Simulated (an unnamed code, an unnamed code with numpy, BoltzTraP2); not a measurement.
# Band extrema and thermoelectric coefficients of MgTe, part 3 of 4

Aim: where do the bands of MgTe have their extrema, how heavy are electrons and holes, and what Seebeck coefficient follows?

unnamed code; DFT LDA, scalar-relativistic, plane waves, PAW.

So far, gap on the ground-state mesh (eV): step 2 (a first look on a coarse mesh) 0.356; step 3 (relaxing cell and atoms, k-mesh 10×10×10, smearing width 0.02 eV) 0.390; step 8 (k-mesh 10×10×10, smearing width 0.01 eV, other band count) 0.390.

## (9) Transport from the interpolated bands

The bands are interpolated by star functions and summed on a fine mesh. With rigid bands and one relaxation time τ, the Seebeck coefficient is free of τ and the conductivities scale with it.

This step: DFT LDA, scalar-relativistic, plane waves, PAW (unnamed code with numpy post-processing).

This step gave:

```
hole density-of-states mass at 300 K     : 4.21 m_e, all valleys
electron density-of-states mass at 300 K : 0.5 m_e, all valleys; rough where light
gap used                                 : 0.3851 eV
```

Rigid bands, constant relaxation time; rows that the mesh does not resolve are left out; x, y and z agree. Transport, by row, the first 40 of 48 rows:

```
T (K)  doping (cm^-3, + holes)  mu - E_VBM (eV)  S x (uV/K)  sigma/tau x (1/(Ω m s))  kappa_e/tau x (W/(m K s))  S² sigma/tau x (W/(m K² s))  R_H, B along z (cm³/C)  Lorenz number (1e-8 V²/K²)  conductivity mass (m_e)  minority/majority carriers  mean S with tau ~ 1/DOS (uV/K)
  300                 -1.00e21            1.006       -17.3                  9.10e19                    6.63e14                      2.73e10                -0.00561                        2.43                    0.309                    2.80e-18                            -6.8
  300                 -3.00e20           0.6902       -34.3                  3.23e19                    2.31e14                      3.81e10                 -0.0194                        2.39                    0.262                    1.80e-12                           -17.7
  300                 -1.00e20           0.5358       -66.9                  1.20e19                    8.09e13                      5.35e10                 -0.0582                        2.25                    0.236                     2.20e-9                           -40.6
  300                 -3.00e19           0.4461        -131                  3.77e18                    2.31e13                      6.47e10                  -0.194                        2.04                    0.224                     2.30e-7                           -96.7
  300                 -1.00e19           0.3983        -211                  1.27e18                    7.29e12                      5.67e10                  -0.583                        1.91                    0.221                     4.40e-6                          -170.8
  300                 -3.00e18           0.3601        -309                  3.83e17                    2.14e12                      3.66e10                   -1.94                        1.86                    0.221                     6.40e-5                          -265.8
  300                 -1.00e18           0.3297      -401.5                  1.28e17                    7.36e11                      2.06e10                   -5.82                        1.92                     0.22                     6.30e-4                          -357.7
  300                 -1.00e17           0.2707        -549                  1.40e16                    3.83e11                       4.20e9                   -51.3                        9.16                        -                       0.058                          -546.5
  300                  1.00e17            0.197       639.9                  7.44e15                    6.16e11                       3.05e9                      26                        27.6                        -                       0.058                          -195.8
  300                  1.00e18           0.1389       619.3                  6.28e16                    3.87e11                      2.41e10                    4.81                        2.05                    0.449                     6.50e-4                           534.7
  300                  3.00e18           0.1104       526.8                  1.88e17                    9.76e11                      5.21e10                    1.61                        1.73                     0.45                     7.20e-5                           464.6
  300                  1.00e19           0.0789         424                  6.24e17                    3.18e12                      1.12e11                   0.483                         1.7                    0.452                     6.40e-6                           365.2
  300                  3.00e19           0.0492       331.1                  1.85e18                    9.48e12                      2.03e11                    0.16                        1.71                    0.457                     6.70e-7                           275.1
  300                  1.00e20           0.0138         233                  5.98e18                    3.12e13                      3.24e11                  0.0471                        1.74                    0.472                     5.10e-8                           184.9
  300                  3.00e20          -0.0264       150.5                  1.68e19                    9.29e13                      3.80e11                   0.015                        1.85                    0.504                     3.60e-9                           118.3
  300                  1.00e21          -0.0991        75.1                  4.99e19                    3.17e14                      2.82e11                 0.00422                        2.11                    0.564                    6.50e-11                              60
  600                 -1.00e21            1.001       -34.7                  9.05e19                    1.30e15                      1.09e11                 -0.0056                        2.39                    0.311                     1.90e-9                           -13.5
  600                 -3.00e20            0.682       -67.8                  3.19e19                    4.34e14                      1.46e11                 -0.0194                        2.27                    0.265                     3.00e-6                           -36.7
  600                 -1.00e20           0.5205      -122.4                  1.16e19                    1.45e14                      1.74e11                 -0.0583                        2.08                    0.243                     2.10e-4                           -82.9
  600                 -3.00e19           0.4145      -204.2                  3.65e18                    4.77e13                      1.52e11                  -0.192                        2.18                    0.233                      0.0053                          -161.9
  600                 -1.00e19           0.3471      -265.9                  1.33e18                    3.49e13                      9.38e10                   -0.52                        4.39                        -                       0.056                          -242.5
  600                 -3.00e18           0.2987      -230.6                  6.34e17                    5.22e13                      3.37e10                  -0.936                        13.7                        -                        0.34                          -304.9
  600                 -1.00e18           0.2797      -154.7                  5.07e17                    6.29e13                      1.21e10                  -0.979                        20.7                        -                        0.69                          -324.1
  600                 -1.00e17           0.2708      -101.6                  4.69e17                    6.74e13                       4.84e9                  -0.925                        23.9                        -                        0.96                          -330.2
  600                  1.00e17           0.2688       -88.3                  4.63e17                    6.83e13                       3.61e9                  -0.905                        24.6                        -                        0.96                          -331.3
  600                  1.00e18           0.2599       -23.9                  4.41e17                    7.15e13                       2.52e8                  -0.784                          27                        -                        0.69                          -333.8
  600                  3.00e18           0.2416         124                  4.34e17                    7.27e13                       6.68e9                  -0.417                        27.9                        -                        0.34                          -324.7
  600                  1.00e19           0.1973       374.4                  6.51e17                    5.22e13                      9.13e10                   0.183                        13.4                        -                       0.063                          -161.2
  600                  3.00e19           0.1425         397                  1.64e18                    3.41e13                      2.58e11                   0.135                        3.48                    0.521                      0.0077                           189.3
  600                  1.00e20           0.0774       311.9                  5.28e18                    5.79e13                      5.13e11                  0.0441                        1.83                    0.534                     6.60e-4                           256.5
  600                  3.00e20           0.0112       222.8                  1.54e19                    1.61e14                      7.65e11                  0.0145                        1.74                    0.549                     6.10e-5                           189.2
  600                  1.00e21          -0.0846       131.8                  4.83e19                    5.54e14                      8.38e11                 0.00417                        1.91                    0.584                     2.90e-6                           107.7
  900                 -1.00e21           0.9925         -52                  8.97e19                    1.88e15                      2.42e11                -0.00559                        2.33                    0.314                     2.20e-6                           -21.1
  900                 -3.00e20           0.6677       -98.3                  3.13e19                    6.14e14                      3.02e11                 -0.0193                        2.18                     0.27                     4.90e-4                           -57.7
  900                 -1.00e20           0.4953      -159.4                  1.14e19                    2.52e14                      2.91e11                 -0.0569                        2.45                     0.25                       0.013                          -117.3
  900                 -3.00e19           0.3817      -187.5                  4.44e18                    2.51e14                      1.56e11                  -0.139                        6.28                        -                        0.16                          -188.9
  900                 -1.00e19           0.3325      -133.7                  3.00e18                    3.31e14                      5.36e10                  -0.173                        12.3                        -                        0.53                          -222.3
  900                 -3.00e18           0.3139         -88                  2.68e18                    3.66e14                      2.08e10                  -0.168                        15.1                        -                        0.82                          -232.5
  900                 -1.00e18           0.3086       -72.1                  2.62e18                    3.75e14                      1.36e10                  -0.164                        15.9                        -                        0.94                          -234.9
  900                 -1.00e17           0.3062       -64.6                  2.59e18                    3.78e14                      1.08e10                  -0.161                        16.2                        -                        0.99                          -235.9
```

Mean of the diagonal. The Seebeck coefficient by p-type doping:

```
p-type doping (cm^-3)  300 K (μV/K)  600 K (μV/K)  900 K (μV/K)
               1.0e17           640         -88.3         -62.9
               1.0e18           619         -23.9         -55.2
               3.0e18           527           124         -37.3
               1.0e19           424           374          29.4
               3.0e19           331           397           193
               1.0e20           233           312           314
               3.0e20           150           223           264
               1.0e21          75.1           132           173
```

Table of density of states by energy, zero at the valence-band maximum; read off at these points:

```
energy (eV)  density of states (states/eV/cell)
      -1.50                                1.63
      -1.44                                1.70
      -1.40                                1.69
      -1.30                                1.66
      -1.20                                1.60
      -1.10                                1.53
      -1.00                                1.52
      -0.90                                1.58
      -0.80                                1.57
      -0.70                                1.58
      -0.60                                1.54
      -0.50                                1.20
      -0.40                               0.985
      -0.30                               0.818
      -0.20                               0.762
      -0.10                               0.582
       0.00                                0.14
       0.10                                   0
       0.20                                   0
       0.30                                   0
       0.40                               0.016
       0.50                               0.037
       0.60                              0.0620
       0.70                              0.0810
       0.80                               0.092
       0.90                               0.118
       1.00                                0.13
       1.10                               0.151
       1.20                               0.231
       1.30                               0.224
       1.40                               0.209
       1.50                               0.279
       1.60                               0.266
       1.70                               0.302
       1.80                               0.351
```

The hot, lightly doped rows show conduction by both carriers. Its onset is set by the gap, which a semilocal level does not get right.

Settings: bands on 20×20×20 points, 1607 star functions (5 a point), sums on 120×120×120; no shift of the gap.

The thermal density-of-states mass of electrons, 0.5 mₑ, agrees with 0.48 mₑ from the curvature and the valley count.

Wall times in the study that this comes from, which may hold more runs than are used here (unnamed code, LDA, MgTe, 2 atoms, cutoff 420 eV), all on 2 threads of Intel Xeon Platinum 8375C at 2.90GHz (Ice Lake), shared host:

| run | k-mesh | dense mesh | runs | wall time |
| --- | --- | --- | --- | --- |
| SCF | 6×6×6 | – | 1 | 0.55 s |
| cell relaxation | 10×10×10 | – | 2 | 2 to 4.8 s each |
| SCF, dense-mesh levels and bands, from a saved state | 10×10×10 | 20×20×20 | 1 | 3.7 s |
| SCF and states at listed k-points, from a saved state | 10×10×10 | – | 3 | 1.2 to 2.1 s each |

(Continued in part 4 of 4.)

[Launcher and loader lines and one remark on files are left out of these logs.]

[Logs are printed without paths, hosts, clocks, repeated set-up lines and the standing remarks that a program may print on its own settings, such as how far it seeks lower states.]

[Hosts, paths, dates, database ids (printed as entryN), source tags and the programs' standing remarks are cut or masked in the printed files.]
